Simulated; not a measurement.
# Preparing GaP (F-43m) as a host crystal, part 2 of 2

Aim: the runs on the perfect crystal GaP (F-43m) that a defect calculation needs first.

Plane-wave PAW DFT, r2SCAN; relaxation of the host's cell and atoms; PAW set soft_1 (the session's first sound run).

So far. Step 3 (Dielectric tensors of the host): The electronic dielectric tensor is isotropic, 10.68. The static dielectric tensor is isotropic, 12.72.

## 5. Defect free supercell at the zone centre

Level of this step: plane-wave PAW DFT, r2SCAN; single point of the defect-free host, a test of the k-point sampling; PAW set soft_1.

The supercell is run at the zone centre, to see how far that sampling misses the dense mesh.

System of this step: GaP (F-43m). The cell holds 54 atoms: 27 Ga and 27 P. Its edges and angles: a = 11.565 Å, b = 11.565 Å, c = 11.565 Å, α = 60.0°, β = 60.0°, γ = 60.0°.

Input file pristine.sampling_gamma/input.yaml:

```yaml
crystal:
  lattice:
    - [0.0, 8.1774375, 8.1774375]
    - [8.1774375, 0.0, 8.1774375]
    - [8.1774375, 8.1774375, 0.0]
  atoms:
    - { symbol: Ga, position: [0.0, 0.0, 0.0] }
    - { symbol: P, position: [0.25, 0.25, 0.25] }
    - { symbol: Ga, position: [0.0, 0.0, 0.3333333333] }
    - { symbol: P, position: [0.25, 0.25, 0.5833333333] }
    - { symbol: Ga, position: [0.0, 0.0, 0.6666666667] }
    - { symbol: P, position: [0.25, 0.25, 0.9166666667] }
    - { symbol: Ga, position: [0.0, 0.3333333333, 0.0] }
    - { symbol: P, position: [0.25, 0.5833333333, 0.25] }
    - { symbol: Ga, position: [0.0, 0.3333333333, 0.3333333333] }
    - { symbol: P, position: [0.25, 0.5833333333, 0.5833333333] }
    - { symbol: Ga, position: [0.0, 0.3333333333, 0.6666666667] }
    - { symbol: P, position: [0.25, 0.5833333333, 0.9166666667] }
    - { symbol: Ga, position: [0.0, 0.6666666667, 0.0] }
    - { symbol: P, position: [0.25, 0.9166666667, 0.25] }
    - { symbol: Ga, position: [0.0, 0.6666666667, 0.3333333333] }
    - { symbol: P, position: [0.25, 0.9166666667, 0.5833333333] }
    - { symbol: Ga, position: [0.0, 0.6666666667, 0.6666666667] }
    - { symbol: P, position: [0.25, 0.9166666667, 0.9166666667] }
    - { symbol: Ga, position: [0.3333333333, 0.0, 0.0] }
    - { symbol: P, position: [0.5833333333, 0.25, 0.25] }
    - { symbol: Ga, position: [0.3333333333, 0.0, 0.3333333333] }
    - { symbol: P, position: [0.5833333333, 0.25, 0.5833333333] }
    - { symbol: Ga, position: [0.3333333333, 0.0, 0.6666666667] }
    - { symbol: P, position: [0.5833333333, 0.25, 0.9166666667] }
    - { symbol: Ga, position: [0.3333333333, 0.3333333333, 0.0] }
    - { symbol: P, position: [0.5833333333, 0.5833333333, 0.25] }
    - { symbol: Ga, position: [0.3333333333, 0.3333333333, 0.3333333333] }
    - { symbol: P, position: [0.5833333333, 0.5833333333, 0.5833333333] }
    - { symbol: Ga, position: [0.3333333333, 0.3333333333, 0.6666666667] }
    - { symbol: P, position: [0.5833333333, 0.5833333333, 0.9166666667] }
    - { symbol: Ga, position: [0.3333333333, 0.6666666667, 0.0] }
    - { symbol: P, position: [0.5833333333, 0.9166666667, 0.25] }
    - { symbol: Ga, position: [0.3333333333, 0.6666666667, 0.3333333333] }
    - { symbol: P, position: [0.5833333333, 0.9166666667, 0.5833333333] }
    - { symbol: Ga, position: [0.3333333333, 0.6666666667, 0.6666666667] }
    - { symbol: P, position: [0.5833333333, 0.9166666667, 0.9166666667] }
    - { symbol: Ga, position: [0.6666666667, 0.0, 0.0] }
    - { symbol: P, position: [0.9166666667, 0.25, 0.25] }
    - { symbol: Ga, position: [0.6666666667, 0.0, 0.3333333333] }
    - { symbol: P, position: [0.9166666667, 0.25, 0.5833333333] }
    - { symbol: Ga, position: [0.6666666667, 0.0, 0.6666666667] }
    - { symbol: P, position: [0.9166666667, 0.25, 0.9166666667] }
    - { symbol: Ga, position: [0.6666666667, 0.3333333333, 0.0] }
    - { symbol: P, position: [0.9166666667, 0.5833333333, 0.25] }
    - { symbol: Ga, position: [0.6666666667, 0.3333333333, 0.3333333333] }
    - { symbol: P, position: [0.9166666667, 0.5833333333, 0.5833333333] }
    - { symbol: Ga, position: [0.6666666667, 0.3333333333, 0.6666666667] }
    - { symbol: P, position: [0.9166666667, 0.5833333333, 0.9166666667] }
    - { symbol: Ga, position: [0.6666666667, 0.6666666667, 0.0] }
    - { symbol: P, position: [0.9166666667, 0.9166666667, 0.25] }
    - { symbol: Ga, position: [0.6666666667, 0.6666666667, 0.3333333333] }
    - { symbol: P, position: [0.9166666667, 0.9166666667, 0.5833333333] }
    - { symbol: Ga, position: [0.6666666667, 0.6666666667, 0.6666666667] }
    - { symbol: P, position: [0.9166666667, 0.9166666667, 0.9166666667] }
basis:
  ecutwfc: 500
  xc_grid: 2
hamiltonian:
  xc: r2scan
  pseudopotentials: { kind: paw, paw: { folder: soft_1 } }
kpoints:
  mp_grid: { grid: [1, 1, 1] }
scf:
  occupations: { method: fermi_dirac, width: 0.01 }
  max_iter: 100
  lower_state_search: "off"
checkpoint:
  write: "../pristine.sampling_gamma.run"
  compress: false
  write_wavefunctions: false
  write_every: 100000
```

Command:

```
> dft run input.yaml --threads 32 --pin off --max-ram 84787MiB --backend cuda --events-out ev --progress --plain --runs-dir out --max-vram 78GiB
```

Numbers of over 12 decimals in the logs are rounded to 6 here.

Log:

```text
[...]
GPU FFT provider: cuFFT
GPU libraries: cuBLAS 13.8.1, cuFFT 12.4.0, cuSOLVER 12.3.2
[...]
Crystal: 54 atoms, lattice volume = 1093.658 Å³
Basis set: ecut = 500 eV, 27725 PW (Γ), exchange–correlation on 180×180×180 points (8 copies of the dense FFT grid, shifted against one another)
Bands: 297, of which v1, the nominal top of the filled ones, is band 243 counted from 1 (242 counted from 0)
Symmetry: 648 space group operations
[...]
k-points: 1
[...]
GPU buffer pool allocated for 729000 grid points (all kernels)
[...]
SCF iter   1: F=-122846.695817 eV  HF=-122850.954156 eV  |Δ(HF+E_count)|=         —  Δρ=5.49e-2  dr2=2.37e1  dr2_τ=5.97e-1  Hψ=1145
[...]
SCF iter   3: F=-122850.164891 eV  HF=-122850.164910 eV  |Δ(HF+E_count)|=   4.66e-1  Δρ=3.63e-3  dr2=2.19e-1  dr2_τ=3.50e-3  Hψ=370
automatic band count: iteration 3 solves 281 bands in place of 297: the levels show a gap, and the empty bands left out lie too high to hold charge; the band table lists the bands solved (type scf.n_extra_bands for more)
SCF iter   4: F=-122850.183958 eV  HF=-122850.188562 eV  |Δ(HF+E_count)|=   2.37e-2  Δρ=1.80e-3  dr2=1.71e-2  dr2_τ=2.61e-4  Hψ=535
[...]
SCF iter   9: F=-122850.189170 eV  HF=-122850.189170 eV  |Δ(HF+E_count)|=   2.06e-7  Δρ=1.17e-6  dr2=2.51e-8  dr2_τ=2.36e-10  Hψ=753
SCF 1 converged in 9 iterations: F = -122850.189170 eV  dr2 = 2.51e-8
[...]
SCF converged after 9 iterations
Free energy (F): -122850.189170 eV
[...]
Internal energy: -122850.189170 eV  (E = F + TS)
E sigma→0 (E₀):  -122850.189170 eV
Fermi energy:    7.954454 eV
[...]
```

It took 1.4 s on 1 × NVIDIA GB200 with 32 threads of Arm Neoverse V2, shared host; peak memory 1.2 GiB; 3.2 s of CPU time.

## 6. Defect free supercell at the quarter point

The supercell is run at one point off the zone centre, to see how far that sampling misses the dense mesh.

pristine.sampling_quarter/input.yaml, as its differences from pristine.sampling_gamma/input.yaml of step 5:

```diff
@@ -67,3 +67,3 @@
 kpoints:
-  mp_grid: { grid: [1, 1, 1] }
+  mp_grid: { grid: [1, 1, 1], shift: [0.25, 0.25, 0.25] }
 scf:
@@ -73,3 +73,3 @@
 checkpoint:
-  write: "../pristine.sampling_gamma.run"
+  write: "../pristine.sampling_quarter.run"
   compress: false
```

Log:

```text
[...]
GPU FFT provider: cuFFT
GPU libraries: cuBLAS 13.8.1, cuFFT 12.4.0, cuSOLVER 12.3.2
[...]
Crystal: 54 atoms, lattice volume = 1093.658 Å³
Basis set: ecut = 500 eV, 27725 PW (Γ), exchange–correlation on 180×180×180 points (8 copies of the dense FFT grid, shifted against one another)
Bands: 297, of which v1, the nominal top of the filled ones, is band 243 counted from 1 (242 counted from 0)
Symmetry: 162 space group operations
k-points: 1
[...]
GPU buffer pool allocated for 729000 grid points (all kernels)
[...]
SCF iter   1: F=-122854.427003 eV  HF=-122857.483198 eV  |Δ(HF+E_count)|=         —  Δρ=5.22e-2  dr2=2.05e1  dr2_τ=5.16e-1  Hψ=1156
[...]
SCF iter   9: F=-122857.216440 eV  HF=-122857.216440 eV  |Δ(HF+E_count)|=   1.77e-7  Δρ=8.58e-7  dr2=1.29e-8  dr2_τ=1.05e-10  Hψ=910
SCF 1 converged in 9 iterations: F = -122857.216440 eV  dr2 = 1.29e-8
[...]
SCF converged after 9 iterations
Free energy (F): -122857.216440 eV
[...]
Internal energy: -122857.216440 eV  (E = F + TS)
E sigma→0 (E₀):  -122857.216440 eV
Fermi energy:    7.909686 eV
[...]
```

Run time: 1.4 s. Hardware: 1 × NVIDIA GB200 with 32 threads; peak memory 1.5 GiB; 3.3 s of CPU time.

## 7. Outcome

| Quantity | Value |
| --- | --- |
| primitive cell vectors, lengths | 3.855, 3.855, 3.855 Å |
| electronic dielectric constant | 10.68 |
| static dielectric constant | 12.72 |
| gap on the k-mesh of the response run (PBEsol) | 1.52 eV |
| energy an atom at the zone centre alone less that on the dense mesh | 0.242 eV |
| energy an atom at one point at (¼, ¼, ¼) less that on the dense mesh | 0.112 eV |

What this shows: The k-mesh can miss the band edges, so this gap is an upper bound at this level. All at zero temperature.

[Logs are printed without paths, hosts, clocks, repeated set-up lines and the standing remarks that a program may print on its own settings, such as how far it seeks lower states.]

[Hosts, paths, dates, database ids (printed as entryN), source tags and the programs' standing remarks are cut or masked in the printed files.]

[Runs of the host that timed out are not shown.]

[For some hosts the program warned that the k-mesh of the response run may be too coarse for force constants and the static dielectric constant; such warnings are not always shown.]

[The program warned that the k-mesh of a response run behind this text may be too coarse: force constants, and the static dielectric constant and all else formed from them, are not shown converged.]
